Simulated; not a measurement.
# ZnSnN2 (Pna2_1): how G0W0 depends on its starting point, part 2 of 2

Aim: G0W0 for ZnSnN2 (Pna2_1) on several starting functionals, at one mesh, band count and screening cutoff.

G0W0 on several functionals, plane waves, PAW. Known limits of the many-body steps: not at the basis limit; mesh may overstate the screening; screening runs away on this mesh; d shell near the gap, gap tends to lie low; no spin-orbit coupling; coarse k mesh.

So far. Step 3 (G0W0 on LDA): Against the run with 2×2×2 mesh, 490 empty bands, screening to 100 eV, PAW set soft_1 files on PBEsol, the gap moves by +0.009 eV, while the start moved by +0.04 eV. Step 4 (G0W0 on PBE): Against the run with 2×2×2 mesh, 490 empty bands, screening to 100 eV, PAW set soft_1 files on LDA, the gap moves by −0.05 eV.

In doubt: masses and optical values from hybrid runs of this build are listed as unsure (steps 6, 7, 8), which bears on the screening that GW takes from such a start.

## 5. G0W0 on r2SCAN

This step: G0W0 on r2SCAN, plane waves, PAW; PAW set soft_1.

Input file input.yaml:

```yaml
crystal:
  lattice:
    - [5.8542731, 0.0, 0.0]
    - [0.0, 6.7374542, 0.0]
    - [0.0, 0.0, 5.48058331]
  atoms:
    - { symbol: Zn, position: [0.58306262, 0.87494525, 0.99881237] }
    - { symbol: Zn, position: [0.41693738, 0.12505475, 0.49881237] }
    - { symbol: Zn, position: [0.91693738, 0.37494525, 0.49881237] }
    - { symbol: Zn, position: [0.08306262, 0.62505475, 0.99881237] }
    - { symbol: Sn, position: [0.58840042, 0.37506264, 0.9992746] }
    - { symbol: Sn, position: [0.41159958, 0.62493736, 0.4992746] }
    - { symbol: Sn, position: [0.91159958, 0.87506264, 0.4992746] }
    - { symbol: Sn, position: [0.08840042, 0.12493736, 0.9992746] }
    - { symbol: "N", position: [0.58239595, 0.37436694, 0.37835473] }
    - { symbol: "N", position: [0.41760405, 0.62563306, 0.87835473] }
    - { symbol: "N", position: [0.91760405, 0.87436694, 0.87835473] }
    - { symbol: "N", position: [0.08239595, 0.12563306, 0.37835473] }
    - { symbol: "N", position: [0.57971582, 0.87578583, 0.37355931] }
    - { symbol: "N", position: [0.42028418, 0.12421417, 0.87355931] }
    - { symbol: "N", position: [0.92028418, 0.37578583, 0.87355931] }
    - { symbol: "N", position: [0.07971582, 0.62421417, 0.37355931] }
kpoints:
  mp_grid: { grid: [2, 2, 2] }
hamiltonian:
  xc: r2scan
  pseudopotentials: { kind: paw, paw: { folder: soft_1 } }
scf:
  occupations: { method: fixed }
gw:
  n_empty_bands: 490
  ecut_chi: 100
  qp_bands: [v4, c4]
  qp_kpoints: band_edges
  screening: { model: contour_deformation }
```

Started as:

```
dft run input.yaml --threads 2 --pin off --max-ram 92160MiB --backend cuda --events-out ev --progress --plain --runs-dir out --devices 1 --max-vram 13GiB
```

Numbers of over 12 decimals in the logs are rounded to 6 here.

Log:

```text
GPUs: using 1 of 1 available (devices: 1).
[...]
GPU FFT provider: cuFFT
GPU libraries: cuBLAS 13.8.2, cuFFT 12.4.0, cuSOLVER 12.3.4
Crystal: 16 atoms, lattice volume = 216.170 Å³
Basis set: ecut = 500 eV, 5499 PW (Γ), exchange–correlation on 180×200×160 points (64 copies of the dense FFT grid, shifted against one another)
Bands: 88, of which v1, the nominal top of the filled ones, is band 72 counted from 1 (71 counted from 0)
[...]
0    76     14.3114    -9.1972    -4.3975   -13.7426  0.7389    14.4605    14.4593  root
[...]
7    73     13.6754   -10.9279    -4.4385   -15.7860  0.7227    14.1063    14.0950  root
     7    74     13.6754   -10.9279    -4.4385   -15.7860  0.7227    14.1063    14.0950  root
     7    75     13.7010   -10.7118    -4.3972   -15.5056  0.7231    14.1074    14.0974  root
     7    76     13.7010   -10.7118    -4.3972   -15.5056  0.7231    14.1074    14.0974  root
[key lines of the parts left out:]
SCF converged after 11 iterations
Free energy (F): -40537.267572 eV
Fermi energy:    9.581869 eV
```

Run time: 37 s. Hardware: 1 × NVIDIA H100 80GB HBM3 (shared by 6 runs) with 2 threads of AMD EPYC 7R13 (Zen 3), shared host; peak memory 2.2 GiB; 48 s of CPU time.

This step gave:

```yaml
bands_summed: 562
rpa_eps_infinity_on_this_mesh_eigenvalues: 73.25, 77.70, 91.90
plane_waves_in_the_screening_matrix: 495
g0w0_gap_on_the_mesh: 0.8145 eV
k_of_the_valence_top: 0, 0, 0
k_of_the_conduction_bottom: 0, 0, 0
starting_gap_on_the_mesh: 0.5014 eV
least_direct_g0w0_gap_on_the_computed_points: 0.8145 eV
```

Against the run with 2×2×2 mesh, 490 empty bands, screening to 100 eV, PAW set soft_1 files on PBE, the gap moves by +0.14 eV, while the start moved by +0.31 eV.

## 6. G0W0 on HSE06

This step: G0W0 on HSE06, plane waves, PAW; PAW set soft_1.

input.yaml: that of step 5 with these lines changed.

```diff
@@ -25,3 +25,3 @@
 hamiltonian:
-  xc: r2scan
+  xc: hse06
   pseudopotentials: { kind: paw, paw: { folder: soft_1 } }
```

Log:

```text
exact exchange: scf.exx.singularity resolves to wigner_seitz, which cuts the screened interaction at the faces of the exchange supercell's Wigner-Seitz cell, so that each pair interacts once, at the shortest of its separations (the periodic images that this leaves out come, for a point-like exchange hole, to about 0.001 eV on a filled level). The cut falls within the interaction's reach, and what an exchange supercel [...]
GPUs: using 1 of 1 available (devices: 1).
[...]
0    75     14.0931   -10.8586    -4.3731   -15.5913  0.7557    14.4585    14.4526  root
     0    76     14.5336    -8.7178    -4.2178   -13.0452  0.7732    14.6437    14.6432  root
[...]
7    73     14.0081   -10.4809    -4.2319   -15.0055  0.7586    14.3046    14.3008  root
     7    74     14.0081   -10.4809    -4.2319   -15.0055  0.7586    14.3046    14.3008  root
     7    75     14.0109   -10.1747    -4.1858   -14.6325  0.7596    14.2861    14.2829  root
     7    76     14.0109   -10.1747    -4.1858   -14.6325  0.7596    14.2861    14.2829  root
[key lines of the parts left out:]
Free energy (F): -40459.764799 eV
Fermi energy:    8.990821 eV
```

Wall time 1.8 min (1 × NVIDIA H100 80GB HBM3 (shared by 6 runs) with 2 threads); peak memory 2.2 GiB.

Numbers from this step:

```
bands summed                                 : 562
RPA ε∞ on this mesh (eigenvalues)            : 10.65, 10.86, 10.96
plane waves in the screening matrix          : 495
G0W0 gap on the mesh                         : 1.305 eV
k of the valence top                         : 0, 0, 0
k of the conduction bottom                   : 0, 0, 0
starting gap on the mesh                     : 1.348 eV
least direct G0W0 gap on the computed points : 1.305 eV
```

Against the run with 2×2×2 mesh, 490 empty bands, screening to 100 eV, PAW set soft_1 files on r2SCAN, the gap moves by +0.49 eV, while the start moved by +0.85 eV.

## 7. G0W0 on PBE0

This step: G0W0 on PBE0, plane waves, PAW; PAW set soft_1.

input.yaml: that of step 6 with these lines changed.

```diff
@@ -25,3 +25,3 @@
 hamiltonian:
-  xc: hse06
+  xc: pbe0
   pseudopotentials: { kind: paw, paw: { folder: soft_1 } }
```

Log:

```text
GPUs: using 1 of 1 available (devices: 1).
[...]
GPU FFT provider: cuFFT
GPU libraries: cuBLAS 13.8.2, cuFFT 12.4.0, cuSOLVER 12.3.4
Crystal: 16 atoms, lattice volume = 216.170 Å³
Basis set: ecut = 420 eV, 4231 PW (Γ)
Bands: 88, of which v1, the nominal top of the filled ones, is band 72 counted from 1 (71 counted from 0)
Symmetry: 4 space group operations
[...]
k-points: 8
[...]
0    75     14.4645   -10.8388    -4.2149   -15.2044  0.7866    14.6157    14.6152  root
     0    76     14.8922    -8.6962    -4.0720   -12.6627  0.8036    14.7869    14.7866  root
[...]
7    73     14.3735   -10.4526    -4.0793   -14.6140  0.7894    14.4558    14.4556  root
     7    74     14.3735   -10.4526    -4.0793   -14.6140  0.7894    14.4558    14.4556  root
     7    75     14.3750   -10.1387    -4.0351   -14.2342  0.7904    14.4355    14.4354  root
     7    76     14.3750   -10.1387    -4.0351   -14.2342  0.7904    14.4355    14.4354  root
[key lines of the parts left out:]
Free energy (F): -40457.623695 eV
Fermi energy:    8.618683 eV
```

It took 81 s on 1 × NVIDIA H100 80GB HBM3 (shared by 6 runs) with 2 threads; peak memory 2.2 GiB.

This step gave:

```
bands summed                                 : 562
RPA ε∞ on this mesh (eigenvalues)            : 7.590, 7.684, 7.689
plane waves in the screening matrix          : 495
G0W0 gap on the mesh                         : 1.565 eV
k of the valence top                         : 0, 0, 0
k of the conduction bottom                   : 0, 0, 0
starting gap on the mesh                     : 2.042 eV
least direct G0W0 gap on the computed points : 1.565 eV
```

Against the run with 2×2×2 mesh, 490 empty bands, screening to 100 eV, PAW set soft_1 files on HSE06, the gap moves by +0.26 eV, while the start moved by +0.69 eV.

## 8. G0W0 on Hartree-Fock

This step: G0W0 on Hartree-Fock, plane waves, PAW; PAW set soft_1.

input.yaml: that of step 7 with these lines changed.

```diff
@@ -25,3 +25,3 @@
 hamiltonian:
-  xc: pbe0
+  xc: hf
   pseudopotentials: { kind: paw, paw: { folder: soft_1 } }
```

Log:

```text
GPUs: using 1 of 1 available (devices: 1).
[...]
GPU FFT provider: cuFFT
GPU libraries: cuBLAS 13.8.2, cuFFT 12.4.0, cuSOLVER 12.3.4
Crystal: 16 atoms, lattice volume = 216.170 Å³
Basis set: ecut = 420 eV, 4231 PW (Γ)
Bands: 88, of which v1, the nominal top of the filled ones, is band 72 counted from 1 (71 counted from 0)
Symmetry: 4 space group operations
[...]
k-points: 8
[...]
0    75     18.9555    -7.1338    -3.0859    -7.1701  0.9018    15.9289    15.9060  root
     0    76     19.0950    -9.5082    -3.2071    -9.5531  0.8919    15.9577    15.9327  root
[...]
7    73     18.6108    -8.2933    -3.0587    -8.3447  0.8958    15.6259    15.6034  root
     7    74     18.6108    -8.2933    -3.0587    -8.3447  0.8958    15.6259    15.6034  root
     7    75     18.7083    -8.6547    -3.0878    -8.7031  0.8949    15.6920    15.6690  root
     7    76     18.7083    -8.6547    -3.0878    -8.7031  0.8949    15.6920    15.6690  root
[key lines of the parts left out:]
Free energy (F): -39999.532915 eV
Fermi energy:    6.186268 eV
```

The job ended after 93 s (1 × NVIDIA H100 80GB HBM3 (shared by 6 runs) with 2 threads; peak memory 2.3 GiB).

This step gave:

```yaml
bands_summed: 562
rpa_eps_infinity_on_this_mesh_eigenvalues: 2.668, 2.672, 2.675
plane_waves_in_the_screening_matrix: 495
g0w0_gap_on_the_mesh: 3.504 eV
k_of_the_valence_top: 0, 0, 0
k_of_the_conduction_bottom: 0, 0, 0
starting_gap_on_the_mesh: 8.547 eV
least_direct_g0w0_gap_on_the_computed_points: 3.504 eV
```

Against the run with 2×2×2 mesh, 490 empty bands, screening to 100 eV, PAW set soft_1 files on PBE0, the gap moves by +1.94 eV, while the start moved by +6.51 eV.

## 9. The starts together

All on the 2×2×2 mesh with 490 empty bands and screening to 100 eV. Times are wall times on 1 × NVIDIA H100 80GB HBM3 (shared by 6 runs) with 2 threads of AMD EPYC 7R13 (Zen 3), shared host, good to a factor of about two.

```csv
start,starting gap (eV),shift (eV),G0W0 gap (eV),RPA ε∞ (harmonic mean),"Z (valence, conduction)",time
PBEsol,0.14,+0.58,0.72,1511.62,"0.72, 0.75",27 s
LDA,0.18,+0.55,0.73,909.64,"0.72, 0.75",29 s
PBE,0.20,+0.48,0.68,744.76,"0.71, 0.75",19 s
r2SCAN,0.50,+0.31,0.81,80.21,"0.70, 0.74",37 s
HSE06,1.35,−0.04,1.30,10.82,"0.74, 0.77",1.8 min
PBE0,2.04,−0.48,1.56,7.65,"0.77, 0.80",81 s
Hartree-Fock,8.55,−5.04,3.50,2.67,"0.88, 0.90",93 s
```

How the two edges are built up, in eV (the quasiparticle level is the starting level plus Σx plus Σc less Vxc):

```csv
run,edge,start,Σx,Σc,Vxc,Z,QP
PBEsol,valence top,9.67,-25.68,3.71,-21.75,0.72,9.46
PBEsol,conduction bottom,9.81,-11.59,-3.51,-15.47,0.75,10.18
LDA,valence top,9.44,-25.58,3.63,-21.92,0.72,9.40
LDA,conduction bottom,9.62,-11.62,-3.61,-15.74,0.75,10.13
PBE,valence top,9.82,-25.74,3.74,-21.81,0.71,9.64
PBE,conduction bottom,10.02,-11.49,-3.53,-15.32,0.75,10.31
r2SCAN,valence top,9.58,-25.90,3.69,-22.21,0.70,9.58
r2SCAN,conduction bottom,10.08,-10.98,-3.66,-14.95,0.74,10.40
```

## 10. Summary of results

```json
{
  "G0W0@PBEsol": "0.72 eV (start 0.14 eV)",
  "G0W0@LDA": "0.73 eV (start 0.18 eV)",
  "G0W0@PBE": "0.68 eV (start 0.20 eV)",
  "G0W0@r2SCAN": "0.81 eV (start 0.50 eV)",
  "G0W0@HSE06": "1.30 eV (start 1.35 eV)",
  "G0W0@PBE0": "1.56 eV (start 2.04 eV)",
  "G0W0@Hartree-Fock": "3.50 eV (start 8.55 eV)",
  "known limits": "not at the basis limit; mesh may overstate the screening; screening runs away on this mesh; d shell near the gap, gap tends to lie low; no spin-orbit coupling; coarse k mesh"
}
```

In words: The starting gaps span 8.41 eV and the G0W0 gaps 2.82 eV. Between PBEsol and Hartree-Fock, 2.78 eV of the 8.41 eV survives, 33 %. On PBE0 and Hartree-Fock the correction is negative: that start lies above its own G0W0 value. The smallest correction, −0.04 eV, is on HSE06, the start nearest to reproducing itself. Bands and cutoff are finite, so the gap is not at the basis limit. The miss can reach some tenths of an eV and take either sign; the mesh is an error of its own. The 2×2×2 mesh is coarse for this cell (its supercell is 11 Å along the shortest edge). The RPA ε∞ on it, from the PBEsol start, is 998.75, 1552.97 and 2946.04; such meshes misread the long-range screening, most where the gap is narrow. The program warns that the mesh is coarse for exact exchange, which bears on the hybrid start's gap. For the r2SCAN start: The RPA ε∞ on this mesh reaches over 25; with a narrow direct gap a coarse mesh can overstate it, and the correction is then too small. For the PBEsol, LDA and PBE start: On this mesh the RPA ε∞ passes 90, more than nearly any semiconductor shows; a coarse mesh does this where one point with a narrow direct gap carries much weight. The screening is then too strong, and the G0W0 gap should not be taken as the material's. A d shell, filled or nearly so, lies near the gap. One-shot GW converges very slowly in bands there, not always from below, and on a semilocal start the gap tends to come out low; starts rich in exact exchange can overshoot instead. The many-body steps are scalar-relativistic: spin-orbit coupling is not in them.

[Paths, hosts, dates, memory and timing lines, banners, echoed tables and standing remarks are left out of the program output.]

[Logs are printed without paths, hosts, clocks, repeated set-up lines and the standing remarks that a program may print on its own settings, such as how far it seeks lower states.]

[Runs of the session that timed out or met a known fault of the program may be left out.]

[Cells called generated may have been cut or substituted from an entry of the Crystallography Open Database or the Materials Project.]

[Hosts, paths, dates, database ids (printed as entryN), source tags and the programs' standing remarks are cut or masked in the printed files.]
